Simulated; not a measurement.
# NbCd3: spectral function in the small cell's zone, part 2 of 2

Aim: the bands of NbCd3 unfolded onto the small cell's zone, to see what the superstructure does to them. Spin–orbit coupling is left out of the bands unless a step names it.

DFT, LDA, plane-wave PAW, default files, scalar-relativistic.

So far: The starting structure; Effective bands.

**2. Effective bands (continued)**

Maxima picked by a test of local sharpness, so broad peaks and shoulders can be missing; peaks within 0.45 eV of a curve's cut are left out. Valence peaks, by row:

| photon energy (eV) | binding energy (eV) | height (% of the maximum within 13 eV) | main shell | its share (%) |
| --- | --- | --- | --- | --- |
| 21.2 | 8.3 | 100 | Cd 4d | 95.48 |
| 21.2 | 5.45 | 5.606 | Nb 4d | 68.26 |
| 21.2 | 0.75 | 94.87 | Nb 4d | 98.49 |
| 60 | 8.3 | 100 | Cd 4d | 99.91 |
| 1487 | 8.3 | 100 | Cd 4d | 99.46 |
| 1487 | 0.75 | 5.88 | Nb 4d | 79.73 |
| 5415 | 8.3 | 100 | Cd 4d | 98.33 |
| 5415 | 2.55 | 5.207 | Cd 5s | 62.64 |
| 5415 | 0.8 | 5.64 | Nb 4d | 59.9 |
| 8048 | 8.3 | 100 | Cd 4d | 97.13 |
| 8048 | 2.55 | 8.002 | Cd 5s | 74.2 |
| 8048 | 0.85 | 6.3 | Nb 4d | 47.45 |

Shapes are the site's partial DOS without matrix elements, which overweights lines from ligand s bands. Intensity, Nb L-beta2 against emission energy less the core level's binding energy, zero at the Fermi level; read off at these points:

| emission energy less the core level's binding energy (eV) | intensity, Nb L-beta2 (% of the unpolarised maximum) |
| --- | --- |
| -11.000 | 2.27 |
| -10.750 | 2.58 |
| -10.500 | 2.97 |
| -10.250 | 3.47 |
| -10.000 | 4.12 |
| -9.750 | 4.93 |
| -9.500 | 5.89 |
| -9.250 | 6.89 |
| -9.000 | 7.72 |
| -8.750 | 8.23 |
| -8.500 | 8.35 |
| -8.250 | 8.11 |
| -8.000 | 7.65 |
| -7.750 | 7.17 |
| -7.500 | 6.83 |
| -7.250 | 6.72 |
| -7.000 | 6.86 |
| -6.750 | 7.22 |
| -6.500 | 7.80 |
| -6.250 | 8.55 |
| -6.000 | 9.43 |
| -5.750 | 10.4 |
| -5.500 | 11.3 |
| -5.250 | 12.3 |
| -5.000 | 13.4 |
| -4.750 | 14.6 |
| -4.500 | 16.0 |
| -4.250 | 17.8 |
| -4.000 | 19.8 |
| -3.750 | 22.2 |
| -3.500 | 25.1 |
| -3.250 | 28.6 |
| -3.000 | 33.0 |
| -2.750 | 38.3 |
| -2.500 | 44.4 |
| -2.250 | 51.4 |
| -2.000 | 59.4 |
| -1.750 | 68.6 |
| -1.500 | 78.8 |
| -1.250 | 89.1 |
| -1.000 | 97.1 |
| -0.825 | 99.9 |
| -0.750 | 99.8 |
| -0.500 | 94.9 |
| -0.250 | 83.2 |
| 0.000 | 68.0 |
| 0.250 | 53.0 |
| 0.500 | 40.6 |
| 0.750 | 31.2 |
| 1.000 | 24.4 |
| 1.250 | 19.4 |

Window up to 7.8 eV. Shell moments, by row:

| element | shell | occupied states an atom | centre of occupied part (eV) | rms width of occupied part (eV) | centre up to the window's top (eV) | rms width up to the window's top (eV) |
| --- | --- | --- | --- | --- | --- | --- |
| Cd | 5s | 1.216 | -4.667 | 2.312 | -1.446 | 4.705 |
| Cd | 5p* | 0.3434 | -1.803 | 1.907 | 4.042 | 3.246 |
| Cd | 4d | 9.936 | -8.401 | 0.879 | -8.342 | 1.193 |
| Nb | 5s | 0.9626 | -4.68 | 2.425 | -0.786 | 4.633 |
| Nb | 5p* | 0.3657 | -2.11 | 2.232 | 3.932 | 3.413 |
| Nb | 4d | 5.19 | -1.711 | 2.018 | 0.01967 | 2.56 |

Shapes are the site's partial DOS without matrix elements, which overweights lines from ligand s bands. Emission peaks, by row:

| line | energy (eV) | height (%) |
| --- | --- | --- |
| Nb L-beta2 | -8.55 | 8.361 |
| Nb L-beta2 | -0.8 | 100 |

The broadened DOS, unweighted empty DOS by E, zero at the Fermi level; read off at these points:

E (eV), broadened DOS, unweighted empty DOS (states/eV/cell) and a bar:
```
    -0.93       0.00 
    -0.72       0.00 
    -0.53       0.01 
    -0.23       0.22 ##
    -0.03       0.61 ######
     0.17       1.01 #########
     0.38       1.19 ###########
     0.57       1.29 ############
     0.88       1.91 ##################
     1.07       2.90 ###########################
     1.27       3.23 ##############################
     1.48       2.69 #########################
     1.68       2.42 ######################
     1.88       2.61 ########################
     2.17       2.48 #######################
     2.38       2.14 ####################
     2.58       1.85 #################
     2.77       1.65 ###############
     2.98       1.48 ##############
     3.27       1.20 ###########
     3.48       1.06 ##########
     3.67       1.39 #############
     3.88       2.15 ####################
     4.08       2.53 #######################
     4.38       2.18 ####################
     4.58       1.91 ##################
     4.78       1.75 ################
     4.97       1.66 ###############
     5.17       1.61 ###############
     5.38       1.60 ###############
     5.67       1.69 ################
     5.88       1.77 ################
     6.08       1.75 ################
     6.28       1.77 ################
     6.47       1.99 ###################
     6.58       2.07 ###################
     6.78       1.89 ##################
     6.97       1.49 ##############
     7.17       1.49 ##############
```

The spectra weight each projected shell by its atomic cross section (Dirac–Hartree–Slater) and angular factor, for unpolarised light with the analyser at 54.7° from the beam. Broadening, on top of any smearing of the DOS itself: a Gaussian of 0.15 eV and a Lorentzian of 0.2 eV plus 0.03 times the binding energy (full widths), Fermi edge at 300 K. Curves are cut 10 eV under the photon energy, above any shell that the free atom's threshold puts out of reach, or at the lower edge of the window: 11.2 eV at 21.2 eV, 11.2 eV at 60 eV, 11.2 eV at 1486.7 eV, 11.2 eV at 5414.7 eV and 11.2 eV at 8047.8 eV. A star in tables and legends marks shells that hold the states left over by the projection (3.2 % of the filled ones), a stand-in for orbitals that the files don't project on. Dipole terms alone, which is rough above 3 keV; no background, satellites or final-state effects.

Share of each shell in the spectrum's area (%), by photon energy:

| shell | 21.2 eV | 60 eV | 1486.7 eV | 5414.7 eV | 8047.8 eV |
| --- | --- | --- | --- | --- | --- |
| Cd 5s | 0.1 | 0.2 | 1.6 | 7.6 | 13.0 |
| Cd 4d | 52.0 | 98.7 | 93.8 | 88.0 | 82.1 |
| Nb 5s | 0.0 | 0.0 | 0.2 | 1.0 | 1.7 |
| Nb 4d | 47.6 | 1.1 | 4.1 | 2.8 | 2.5 |

Cross sections used, in Mb an electron:

| shell | 21.2 eV | 60 eV | 1486.7 eV | 5414.7 eV | 8047.8 eV |
| --- | --- | --- | --- | --- | --- |
| Cd 5s | 0.0084 | 0.029 | 3.6e-4 | 3.2e-5 | 1.4e-5 |
| Cd 4d | 0.96 | 2.1 | 0.0026 | 4.5e-5 | 1.1e-5 |
| Nb 5s | 0.024 | 0.022 | 2.0e-4 | 1.6e-5 | 7.0e-6 |
| Nb 4d | 5.1 | 0.14 | 6.5e-4 | 8.3e-6 | 1.8e-6 |

States with weight above 0.08 nearest the zero at Γ of the zone, within the window kept, -9.0 to 2.0 eV (levels that the program groups as degenerate share a row):

| E (eV) | weight, total |
| --- | --- |
| -8.69 | 0.91 |
| -8.39 | 1.91 |
| -7.97 | 1.19 |
| -0.93 | 0.34 |
| 1.31 | 0.63 |

States with weight above 0.08 nearest the zero at X of the zone, within the window kept, -9.0 to 2.0 eV (levels that the program groups as degenerate share a row):

| E (eV) | weight, total |
| --- | --- |
| -8.39 | 0.36 |
| -7.97 | 0.27 |
| -7.59 | 0.33 |
| -7.48 | 1.00 |
| -0.93 | 0.55 |
| 0.20 | 0.99 |
| 1.31 | 0.79 |

States with weight above 0.08 nearest the zero at U of the zone, within the window kept, -9.0 to 2.0 eV (levels that the program groups as degenerate share a row):

| E (eV) | weight, total |
| --- | --- |
| -8.12 | 0.38 |
| -7.95 | 0.48 |
| -7.77 | 0.23 |
| -7.69 | 0.45 |
| -2.95 | 0.11 |
| -0.64 | 0.36 |
| -0.39 | 0.48 |
| 0.42 | 0.25 |
| 1.18 | 0.20 |
| 1.72 | 0.30 |

States with weight above 0.08 nearest the zero at K of the zone, within the window kept, -9.0 to 2.0 eV (levels that the program groups as degenerate share a row):

| E (eV) | weight, total |
| --- | --- |
| -8.12 | 0.38 |
| -7.95 | 0.48 |
| -7.77 | 0.23 |
| -7.69 | 0.45 |
| -2.95 | 0.11 |
| -0.64 | 0.36 |
| -0.39 | 0.48 |
| 0.42 | 0.25 |
| 1.18 | 0.20 |
| 1.72 | 0.30 |

At the Fermi level the DOS is 1.63 states/eV a cell.

**3. Other settings**

This step: DFT, LDA, plane-wave PAW, default files, scalar-relativistic; changed: scf.lower_state_search = "light".

Other settings are tried.

File input.yaml:

```yaml
crystal:
  lattice:
    - [4.215, 0.0, 0.0]
    - [0.0, 4.215, 0.0]
    - [0.0, 0.0, 4.215]
  atoms:
    - { symbol: Cd, position: [0.5, 0.5, 0.0] }
    - { symbol: Cd, position: [0.5, 0.0, 0.5] }
    - { symbol: Cd, position: [0.0, 0.5, 0.5] }
    - { symbol: Nb, position: [0.0, 0.0, 0.0] }
kpoints:
  mp_grid: { grid: [8, 8, 8] }
scf:
  occupations: { method: fermi_dirac, width: 0.05 }
  n_extra_bands: 10
  lower_state_search: light
hamiltonian:
  xc: lda
  pseudopotentials: { kind: paw }
output:
  forces: true
  stress: true
  eigenstates:
    kpoints:
      - [0.0, 0.0, 0.0]
      - [0.0, 0.25, 0.0]
      - [0.0, 0.5, 0.0]
      - [0.0, -0.25, 0.0]
      - [0.125, 0.0, 0.125]
      - [0.25, 0.0, 0.25]
      # [... 10 more points ...]
      - [0.5, 0.0, 0.0]
      - [0.25, 0.0, 0.0]
    e_range: [-9.0, 4.0]
    unfold: { supercell_matrix: [[-1, 1, 1], [1, -1, 1], [1, 1, -1]] }
```

Run with:

```bash
dft run input.yaml --threads 4 --pin off --max-ram 8192MiB --backend cpu --events-out ev --progress --plain --runs-dir out
```

Numbers of over 12 decimals in the logs are rounded to 6 here.

Log:

```text
[...]
Crystal: 4 atoms, lattice volume = 74.885 Å³
Basis set: ecut = 420 eV, 1419 PW (Γ)
Bands: 47, of which v1, the nominal top of the filled ones, is band 37 counted from 1 (36 counted from 0)
Symmetry: 48 space group operations
[...]
k-points: 35 of 512
[...]
SCF iter   1: F=—  HF=-28795.992023 eV  |F-HF|=—  |Δ(HF+E_count)|=         —  Δρ=1.19e-2  dr2=1.19e-1  ethr=1.77e-3  ⟨swp⟩=6.1  Hψ=5840  notcnv=0  defer=10
[...]
SCF iter   7: F=-28795.961504 eV  HF=-28795.961504 eV  |F-HF|=6.57e-9  |Δ(HF+E_count)|=   2.62e-7  Δρ=8.50e-6  dr2=5.25e-8  ethr=1.37e-10  ⟨swp⟩=8.0  Hψ=7158  notcnv=0
SCF 1 converged in 7 iterations: F = -28795.961504 eV  dr2 = 5.25e-8
[...]
NSCF: frozen V_eff on 18 k-points
SCF converged after 7 iterations
Free energy (F): -28795.961504 eV
[...]
Internal energy: -28795.945773 eV  (E = F + TS)
E sigma→0 (E₀):  -28795.953638 eV
Entropy (-TS):   -0.015730 eV (-3.933 meV/atom)
Fermi energy:    16.585916 eV
[...]
--- Stress (GPa, compression-positive) ---
       -2.542442       0.000000       0.000000
        0.000000      -2.542442       0.000000
        0.000000       0.000000      -2.542442
  P = ⅓ Tr σ = -2.5424 GPa (-25.424 kbar)
--- Band table (eV; the first three rows and the last of 35) ---
  k-point 0: bands = [... 33 lower, 15.6698, 16.7996, 16.7996, 16.7996, 17.9100, 17.9100, 17.9100, 22.2069, ... 6 higher]
  k-point 1: bands = [... 33 lower, 15.6853, 16.5498, 16.5498, 17.0228, 17.8960, 18.2720, 18.2720, 21.7654, ... 6 higher]
  k-point 2: bands = [... 33 lower, 15.7275, 16.1365, 16.1365, 17.2872, 17.8626, 19.0640, 19.0640, 20.7492, ... 6 higher]
  k-point 34: bands = [... 33 lower, 14.1743, 14.2274, 15.4245, 15.4245, 15.4245, 18.1291, 18.1291, 20.3891, ... 6 higher]
```

Run time: 1.7 s. Hardware: 4 threads of Intel Xeon 6975P-C (Granite Rapids), shared host; peak memory 0.49 GiB; 5.9 s of CPU time.

Residual by cycle:

cycle, log10 residual and a bar from the least value:
```
        1       -0.9 ##############################
        2       -1.7 ##########################
        3       -2.8 #####################
        4       -3.6 ##################
        5       -4.5 #############
        6       -5.8 #######
        7       -7.3
```

The setting was moved on purpose (scf.lower_state_search = "light"), yet the run converged, and its energy lies within 1 meV an atom of the base run's, at the same geometry.

**4. What came out**

- least gap of the main run, on its meshes and path: under 0.05 eV or none
- weight of the stored levels near the edges (6 eV each way at most) held by levels of under half a state: 70 %, in 5.3 levels a point
- strongest listed peak within 13 eV of the zero, at 1486.7 eV: 8.3 eV binding, mostly Cd 4d
- strongest listed peak within 13 eV of the zero, at 21.2 eV: 8.3 eV binding, mostly Cd 4d
- Cd 4d centre of the filled part: -8.40 eV (9.9 states an atom)

In NbCd3, 8 % of the unfolded weight of the stored levels near the edges (6 eV each way at most) lies in levels of weight 0.8 or more, which follow one band of the small cell, and 70 % in levels under 0.5; close or degenerate levels can share a band's weight without a visible splitting, and the cell has no clear gap on its mesh. At 21.2 eV the valence spectrum has its highest listed peaks within 10.8 eV at 0.8 eV (Nb 4d) and 8.3 eV (Cd 4d). At 1486.7 eV the valence spectrum has its highest listed peak within 10.8 eV at 8.3 eV (Cd 4d). The shell named is the one with most of the intensity, cross sections included, not always the one with most states there. In the main run, from 1486.7 eV towards hard X-rays the Cd 5s share grows by 11 points, as its cross section falls more slowly with photon energy than those of the shells it gains on. Semilocal functionals put filled localised shells such as Cd 4d too near the top of the filled states. Spin–orbit coupling is left out, which matters for the heavy atoms here. The small cell is a construct: the lattice that results if the sites told apart by the superstructure are taken as alike. No such crystal need exist. Point labels of the unfolded spectra are those of the small cell's ideal zone; band tables of other cells use their own zones, and a strained cell shifts the points a little. In an ordered cell, fractional weights come from the new period, which folds the small cell's bands onto each other and mixes them.

[Logs are printed without paths, hosts, clocks, repeated set-up lines and the standing remarks that a program may print on its own settings, such as how far it seeks lower states.]

[Hosts, paths, dates, database ids (printed as entryN), source tags and the programs' standing remarks are cut or masked in the printed files.]

[Maps of the electrostatic potential energy from the program leave out the sawtooth potential of an applied field or a dipole correction, so their vacuum need not be flat; work functions include it.]
